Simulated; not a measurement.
## SnO2 (Cassiterite, P4_2/mnm): from the cell to its phonons

Aim: the vibrations of SnO2 (Cassiterite, P4_2/mnm), their spectra, and whether the structure is stable.

Method: DFT PBE, scalar-relativistic, plane waves, PAW.

Experimental background.

For SnO2, rutile (undoped SnO2, earlier work), “Experimental TDPAC and Theoretical DFT Study of Structural, Electronic, and Hyperfine Properties in (111In-->) 111Cd-Doped SnO2 Semiconductor: Ab Initio Modeling of the Electron-Capture-Decay After-Effects Phenomenon” (2018, arxiv:1804.02786) quotes earlier work: lattice constant a (a = b) 4.7374 ± 0.0001 Å [Literature value quoted as input for the supercell; measurement temperature not stated]; lattice constant c 3.1864 ± 0.0001 Å [Literature value quoted as input for the supercell; measurement temperature not stated].

For SnO2, rutile (undoped SnO2, value from earlier experiment), “Tunable Transparent Conductors Based on SnO2: Theoretical and Experimental Studies of Codoping” (2024, pmc:11656248) quotes earlier work: band gap (band gap of undoped SnO2, quoted experimental value) about 3.6 eV [Literature value quoted in passing in the theory part as a benchmark; sample form …].

“Surface-enhanced Raman scattering of SnO2 bulk material and colloidal solutions” (2011, arxiv:1112.1813) reports for SnO2, rutile, by micro-Raman, 632.8 nm (hot-pressed pellet of micrometric powder, no silver): Raman mode (Eg) about 478 cm⁻¹ [hot-pressed pellet of commercial micrometric powder, polycrystalline]; Raman mode (B2g) about 776 cm⁻¹ [hot-pressed pellet of commercial micrometric powder, polycrystalline].

## 1. Set-up

It takes space group P4_2/mnm (No. 136, tetragonal). Conventional cell: a = 4.738 Å, b = 4.738 Å, c = 3.187 Å, α = 90.00°, β = 90.00°, γ = 90.00°. Nearest to Sn lie 6 O at 2.05 to 2.06 Å. O has 3 Sn at 2.05 to 2.06 Å nearest. Farther neighbours and most contacts between anions are not listed.

## 2. Rough relaxation

The start is far from rest, so a relaxation with loose tolerances brings it close first.

input.yaml reads:

```yaml
crystal:
  lattice:
    - [4.738, 0.0, 0.0]
    - [0.0, 4.738, 0.0]
    - [0.0, 0.0, 3.1865]
  atoms:
    - { symbol: Sn, position: [0.0, 0.0, 0.0] }
    - { symbol: Sn, position: [0.5, 0.5, 0.5] }
    - { symbol: O, position: [0.3071, 0.3071, 0.0] }
    - { symbol: O, position: [0.1929, 0.8071, 0.5] }
    - { symbol: O, position: [0.6929, 0.6929, 0.0] }
    - { symbol: O, position: [0.8071, 0.1929, 0.5] }
kpoints:
  mp_grid: { grid: [4, 4, 6] }
hamiltonian:
  xc: pbe
scf:
  occupations: { method: gaussian, width: 0.1 }
output:
  forces: true
  stress: true
  eigenvalues: true
relax:
  adjacent_minimum: "off"
  f_tol: 0.05
  max_steps: 80
  cell: { stress_tol: 0.5 }
```

Started as:

```console
$ dft run input.yaml --threads 4 --pin off --max-ram 14336MiB --backend cpu --events-out ev --progress --plain --runs-dir out
```

Numbers of over 12 decimals in the logs are rounded to 6 here.

Output:

```text
The last accepted step is kept in <dir> (removed where the run ends without a failure and the disk answers)
Engine: dft, aarch64-unknown-linux-gnu
Pseudopotentials: kind: paw
Pseudopotential: Sn, paw, valence charge 14, recommended cutoff 420 eV (normal), Sn.paw
Pseudopotential: O, paw, valence charge 6, recommended cutoff 420 eV (normal), O.paw
Functional definition: PBE
  parameter kappa = 0.804
[...]
cell:  # Å, volume = 75.4361 Å³
    - [4.826302, 0, 0]
    - [0, 4.826302, 0]
    - [0, 0, 3.238546]
  atoms:
    - { symbol: Sn, position: [0, 0, 0] }
    - { symbol: Sn, position: [0.5, 0.5, 0.5] }
    - { symbol: O, position: [0.306565, 0.306565, 0] }
    - { symbol: O, position: [0.193435, 0.806565, 0.5] }
    - { symbol: O, position: [0.693435, 0.693435, 0] }
    - { symbol: O, position: [0.806565, 0.193435, 0.5] }
[key lines of the parts left out:]
SCF converged after 4 iterations
Free energy (F): -14317.967170 eV
Fermi energy:    9.088768 eV
P = ⅓ Tr σ = 0.0225 GPa (0.225 kbar)
```

It took 5.7 s on 4 threads of Arm Neoverse V1, shared host; peak memory 0.4 GiB.

The steps of the relaxation:

```tsv
step	energy less that of the first step (eV)	largest force component (eV/Å)	pressure (GPa)	volume (Å³)
1	0.0000	0.1943	11.07	71.53
2	-0.1044	0.0220	0.36	75.12
3	-0.1041	0.0323	-0.04	75.25
4*	-0.1283	0.0320	0.43	75.25
5	-0.1280	0.0012	0.01	75.44
6*	-0.1290	0.0014	0.02	75.44
```

Relaxation steps marked * repeat the geometry before them on a plane-wave basis chosen anew for their cell, so energy and pressure can jump there.

The run keeps the 16 symmetry operations that it works with, so distortions that break them were not tested.

```tsv
conventional cell, symmetrised	before	after	change
a (Å)	4.738	4.826	+1.9 %
b (Å)	4.738	4.826	+1.9 %
c (Å)	3.187	3.239	+1.6 %
volume (Å³/atom)	11.92	12.57	+5.5 %
```

The relaxed structure:

```xyz
6
Lattice="4.8263 0.0000 0.0000 0.0000 4.8263 0.0000 0.0000 0.0000 3.2385" Properties=species:S:1:pos:R:3 pbc="T T T"
Sn    0.0000    0.0000    0.0000
Sn    2.4132    2.4132    1.6193
O     1.4796    1.4796    0.0000
O     0.9336    3.8927    1.6193
O     3.3467    3.3467    0.0000
O     3.8927    0.9336    1.6193
```

A gap read on the k-mesh alone can miss the band edges.

Numbers from this step:

```yaml
pressure: 0.02247 GPa
volume_per_atom: 12.57 Å³
gap_on_the_k_mesh: 0.6820 eV
direct_gap_on_mesh: 0.6820 eV
```

In this step the volume went from 11.92 to 12.57 Å³/atom.

## 3. Bringing the structure to rest

Harmonic phonons are second derivatives at a point where the forces vanish, and they are wanted at zero stress, so atoms and cell are relaxed first.

input.yaml reads:

```yaml
crystal:
  lattice:
    - [4.8263024889, 0.0, 0.0]
    - [0.0, 4.8263024889, 0.0]
    - [0.0, 0.0, 3.2385456091]
  atoms:
    - { symbol: Sn, position: [0.0, 0.0, 0.0] }
    - { symbol: Sn, position: [0.5, 0.5, 0.5] }
    - { symbol: O, position: [0.3065654529, 0.3065654529, 0.0] }
    - { symbol: O, position: [0.1934345471, 0.8065654529, 0.5] }
    - { symbol: O, position: [0.6934345471, 0.6934345471, 0.0] }
    - { symbol: O, position: [0.8065654529, 0.1934345471, 0.5] }
kpoints:
  mp_grid: { grid: [6, 6, 8] }
hamiltonian:
  xc: pbe
scf:
  occupations: { method: gaussian, width: 0.02 }
output:
  forces: true
  stress: true
  eigenvalues: true
  write_density: true
  write_potential: true
  elf: true
  volumetric_format: npy
relax:
  adjacent_minimum: "off"
  f_tol: 0.005
  max_steps: 80
  cell: { stress_tol: 0.05 }
```

Output:

```text
[...]
Crystal: 6 atoms, lattice volume = 75.436 Å³
Basis set: ecut = 420 eV, 1495 PW (Γ), exchange–correlation on 72×72×48 points (8 copies of the dense FFT grid, shifted against one another)
Bands: 32, of which v1, the nominal top of the filled ones, is band 26 counted from 1 (25 counted from 0)
Symmetry: 16 space group operations
[...]
k-points: 50 of 288
[...]
SCF iter   1: F=—  HF=-14317.967435 eV  |F-HF|=—  |Δ(HF+E_count)|=         —  Δρ=1.28e-3  dr2=5.42e-4  ethr=1.77e-3  ⟨swp⟩=6.3  Hψ=7065  notcnv=0
[...]
SCF iter   6: F=-14317.969233 eV  HF=-14317.969233 eV  |F-HF|=5.22e-9  |Δ(HF+E_count)|=   1.36e-7  Δρ=3.74e-6  dr2=6.52e-9  ethr=1.52e-10  ⟨swp⟩=9.9  Hψ=11294  notcnv=0
SCF 1 converged in 6 iterations: F = -14317.969233 eV  dr2 = 6.52e-9
[...]
relax step   1: F+E_penalty+E_count = -14317.96923326 eV  Δ(F+E_penalty+E_count) = +0.000e0 eV  max|allowed force component| = 9.355e-4 eV/Å  Δτ_max = 0.0000 Å  P = +0.051 GPa  Ω = 75.436 Å³  (6 SCF iters, dr2 threshold 1.00e-7 eV, accepted)
Crystal: 6 atoms, lattice volume = 75.460 Å³
[...]
SCF iter   4: F=-14317.969115 eV  HF=-14317.969115 eV  |F-HF|=2.10e-9  |Δ(HF+E_count)|=   8.01e-9  Δρ=2.26e-6  dr2=3.36e-9  ethr=2.41e-11  ⟨swp⟩=6.3  Hψ=9867  notcnv=0
SCF 2 converged in 4 iterations: F = -14317.969115 eV  dr2 = 3.36e-9
relax step   2: F+E_penalty+E_count = -14317.96911492 eV  Δ(F+E_penalty+E_count) = +1.183e-4 eV  max|allowed force component| = 3.247e-3 eV/Å  Δτ_max = 0.0001 Å  P = +0.001 GPa  Ω = 75.460 Å³  energy of the carried Pulay correction = -1.242e-4 eV  (4 SCF iters, dr2 threshold 1.26e-8 eV, accepted)
[...]
SCF iter   4: F=-14317.969247 eV  HF=-14317.969247 eV  |F-HF|=1.46e-11  |Δ(HF+E_count)|=  1.69e-10  Δρ=1.73e-7  dr2=1.05e-11  ethr=1.00e-12  ⟨swp⟩=6.9  Hψ=7794  notcnv=0
SCF 3 converged in 4 iterations: F = -14317.969247 eV  dr2 = 1.05e-11
relax step   3: F+E_penalty+E_count = -14317.96924730 eV  Δ(F+E_penalty+E_count) = -1.324e-4 eV  max|allowed force component| = 3.253e-3 eV/Å  Δτ_max = 0.0000 Å  P = +0.003 GPa  Ω = 75.460 Å³  stress off target by 5.12e-3 GPa  SCF on the basis re-selected at this cell (its energy is not comparable with the rows above)  (4 SCF iters)
[...]
SCF converged after 4 iterations
Free energy (F): -14317.969247 eV
[...]
Internal energy: -14317.969247 eV  (E = F + TS)
E sigma→0 (E₀):  -14317.969247 eV
Fermi energy:    9.082512 eV
[...]
--- Forces (eV/Å), atoms counted from 1 ---
  atom   1  Sn     0.00000000    -0.00000000     0.00000000
  atom   2  Sn     0.00000000     0.00000000     0.00000000
  atom   3  O      0.00325288     0.00325288     0.00000000
  atom   4  O     -0.00325288     0.00325288     0.00000000
  atom   5  O     -0.00325288    -0.00325288     0.00000000
  atom   6  O      0.00325288    -0.00325288     0.00000000
  max |Σ_I F_I| component: 1.73e-18 eV/Å
--- Stress (GPa, compression-positive) ---
        0.005121       0.000000       0.000000
        0.000000       0.005121       0.000000
        0.000000       0.000000      -0.000831
  P = ⅓ Tr σ = 0.0031 GPa (0.031 kbar)
--- Band table (eV; the first three rows and the last of 50) ---
  k-point 0: bands = [... 22 lower, 7.4929, 8.0062, 8.0062, 8.7424, 9.4226, 14.4486, 14.8216, 14.8216, ... 2 higher]
  k-point 1: bands = [... 22 lower, 6.9586, 8.0297, 8.0297, 8.6245, 10.4347, 14.7252, 15.4442, 15.4442, ... 2 higher]
  k-point 2: bands = [... 22 lower, 6.2266, 7.9350, 7.9350, 8.2893, 12.0181, 15.1099, 16.8196, 16.8196, ... 2 higher]
  k-point 49: bands = [... 22 lower, 7.8284, 7.8284, 7.9646, 7.9646, 13.1046, 13.1046, 17.3699, 17.3699, ... 2 higher]
--- Relaxed structure (2 steps of the walk, 2 accepted, 1 SCFs on fresh bases) ---
[...]
cell:  # Å, volume = 75.4599 Å³
    - [4.827420, 0.0, 0.0]
    - [0.0, 4.827420, 0.0]
    - [0.0, 0.0, 3.238069]
  atoms:
    - { symbol: Sn, position: [0, 0, 0.0] }
    - { symbol: Sn, position: [0.5, 0.5, 0.5] }
    - { symbol: O, position: [0.306544, 0.306544, 0.0] }
    - { symbol: O, position: [0.193456, 0.806544, 0.5] }
    - { symbol: O, position: [0.693456, 0.693456, 0.0] }
    - { symbol: O, position: [0.806544, 0.193456, 0.5] }
```

Run time: 6.2 s. Hardware: 4 threads; peak memory 0.45 GiB; 23 s of CPU time.

Little changed from the start: no atom moved by 0.005 Å and no cell edge by 0.1 %.

Numbers from this step:

* pressure: 0.003137 GPa
* gap on the k-mesh: 0.6802 eV
* volume per atom: 12.58 Å³
* direct gap on mesh: 0.6802 eV

ELF in the ab plane at fractional z = 0.000, with atoms of Sn and O within 0.2 Å of it. It is the smooth field of the valence electrons, not physical close to the nuclei.

Ten even steps from '_' (0.00) to '@' (0.83), each cell a mean:
```
____::..________::--::::..__
..::::..______==##%%##==::..
::::..______::##@@@@@@%%==::
....________--%%@@****@@##::
____________::##@@****@@%%--
______........==%%@@@@@@##::
__..--****==....==##%%##==__
__--%%@@@@%%==....::--::____
..++@@@@##%%%%==..__________
..++@@%%==##@@**..__________
..--##@@%%@@@@**..______....
::::==##@@@@%%--______..::::
__..::--++++--..____..::::__
____::......________..::..__
```
Columns run along a (4.8 Å), rows up along b (4.8 Å). Atoms in or near the plane, at fractional coordinates: Sn at (0.00, 0.00), O at (0.31, 0.31), O at (0.69, 0.69).

Electrostatic potential energy in the ab plane at fractional z = 0.000, with atoms of Sn and O within 0.2 Å of it. With pseudopotentials it is smooth inside the atoms' cores, unlike the true potential.

Ten even steps from '0' (-34 eV) to '9' (29 eV), each cell a mean:
```
97457777776459
54467777776545
45677777632554
66777777300266
77777776200377
77777776523677
77777776667777
77764567777777
77620157777777
77500047777777
56520267777765
44555677777644
86467777776547
98457777776459
```
Columns run along a (4.8 Å; values clipped at the 3rd and 97th percentile), rows up along b (4.8 Å). Atoms in or near the plane, at fractional coordinates: Sn at (0.00, 0.00), O at (0.31, 0.31), O at (0.69, 0.69).

Valence density in the ab plane at fractional z = 0.000, with atoms of Sn and O within 0.2 Å of it. It is the smooth field of the valence electrons, not physical close to the nuclei.

Values in e/Å³, 14 rows by 14 columns, each cell a mean:
```
11  5  1  0  0  0  0  0  0  0  0  1  3  8
 3  2  1  0  0  0  0  0  0  1  1  1  1  3
 1  0  0  0  0  0  0  0  1  3  3  1  1  1
 0  0  0  0  0  0  0  1  3  6  6  3  1  0
 0  0  0  0  0  0  0  1  3  6  6  3  1  0
 0  0  0  0  0  0  0  0  1  3  3  1  0  0
 0  0  0  0  0  0  0  0  0  1  1  0  0  0
 0  0  0  1  2  1  0  0  0  0  0  0  0  0
 0  0  1  3  5  3  1  0  0  0  0  0  0  0
 0  0  1  5  7  5  2  0  0  0  0  0  0  0
 0  0  1  3  5  3  1  0  0  0  0  0  0  0
 2  1  1  1  1  1  0  0  0  0  0  0  1  1
 7  4  1  0  0  0  0  0  0  0  0  0  2  5
15  7  2  0  0  0  0  0  0  0  0  1  3 11
```
Columns run along a (4.8 Å), rows up along b (4.8 Å). Atoms in or near the plane, at fractional coordinates: Sn at (0.00, 0.00), O at (0.31, 0.31), O at (0.69, 0.69).

In this step the volume went from 12.57 to 12.58 Å³/atom.

## 4. Relaxing to small forces for the phonons

Phonons need a cell at rest on their own settings, so the relaxation is repeated with tight tolerances on forces and stress on the k mesh and occupations of the first response run.

input.yaml reads:

```yaml
crystal:
  lattice:
    - [4.827419528, 0.0, 0.0]
    - [0.0, 4.827419528, 0.0]
    - [0.0, 0.0, 3.2380692506]
  atoms:
    - { symbol: Sn, position: [0.0, 0.0, 0.0] }
    - { symbol: Sn, position: [0.5, 0.5, 0.5] }
    - { symbol: O, position: [0.3065442703, 0.3065442703, 0.0] }
    - { symbol: O, position: [0.1934557297, 0.8065442703, 0.5] }
    - { symbol: O, position: [0.6934557297, 0.6934557297, 0.0] }
    - { symbol: O, position: [0.8065442703, 0.1934557297, 0.5] }
kpoints:
  mp_grid: { grid: [6, 6, 8] }
hamiltonian:
  xc: pbe
scf:
  occupations: { method: fixed }
output:
  forces: true
  stress: true
  eigenvalues: true
relax:
  adjacent_minimum: "off"
  f_tol: 0.001
  max_steps: 60
  cell: { stress_tol: 0.01 }
```

Output:

```text
[...]
Crystal: 6 atoms, lattice volume = 75.460 Å³
Basis set: ecut = 420 eV, 1495 PW (Γ), exchange–correlation on 72×72×48 points (8 copies of the dense FFT grid, shifted against one another)
Bands: 32, of which v1, the nominal top of the filled ones, is band 26 counted from 1 (25 counted from 0)
Symmetry: 16 space group operations
[...]
k-points: 50 of 288
[...]
cell:  # Å, volume = 75.4626 Å³
    - [4.827398, 0, 0.0]
    - [0, 4.827398, 0.0]
    - [0.0, 0.0, 3.238213]
  atoms:
    - { symbol: Sn, position: [0, 0, 0.0] }
    - { symbol: Sn, position: [0.5, 0.5, 0.500000] }
    - { symbol: O, position: [0.306571, 0.306571, 0.0] }
    - { symbol: O, position: [0.193429, 0.806571, 0.500000] }
    - { symbol: O, position: [0.693429, 0.693429, 0.0] }
    - { symbol: O, position: [0.806571, 0.193429, 0.500000] }
[key lines of the parts left out:]
SCF converged after 6 iterations
Free energy (F): -14317.969236 eV
Fermi energy:    8.741827 eV
P = ⅓ Tr σ = 0.0004 GPa (0.004 kbar)
```

Run time: 12 s. Hardware: 4 threads; peak memory 0.44 GiB.

Little changed from the start: no atom moved by 0.005 Å and no cell edge by 0.1 %.

This step gave:

| Quantity | Value |
| --- | --- |
| pressure | 3.58e-4 GPa |

The largest force component left is 0.81 meV/Å and the pressure is 0.000 GPa, within the tolerances set. The cell now holds 12.58 Å³/atom.

[end of part 1 of 2]

[Logs are printed without paths, hosts, clocks, repeated set-up lines and the standing remarks that a program may print on its own settings, such as how far it seeks lower states.]

[Hosts, paths, dates, database ids (printed as entryN), source tags and the programs' standing remarks are cut or masked in the printed files.]
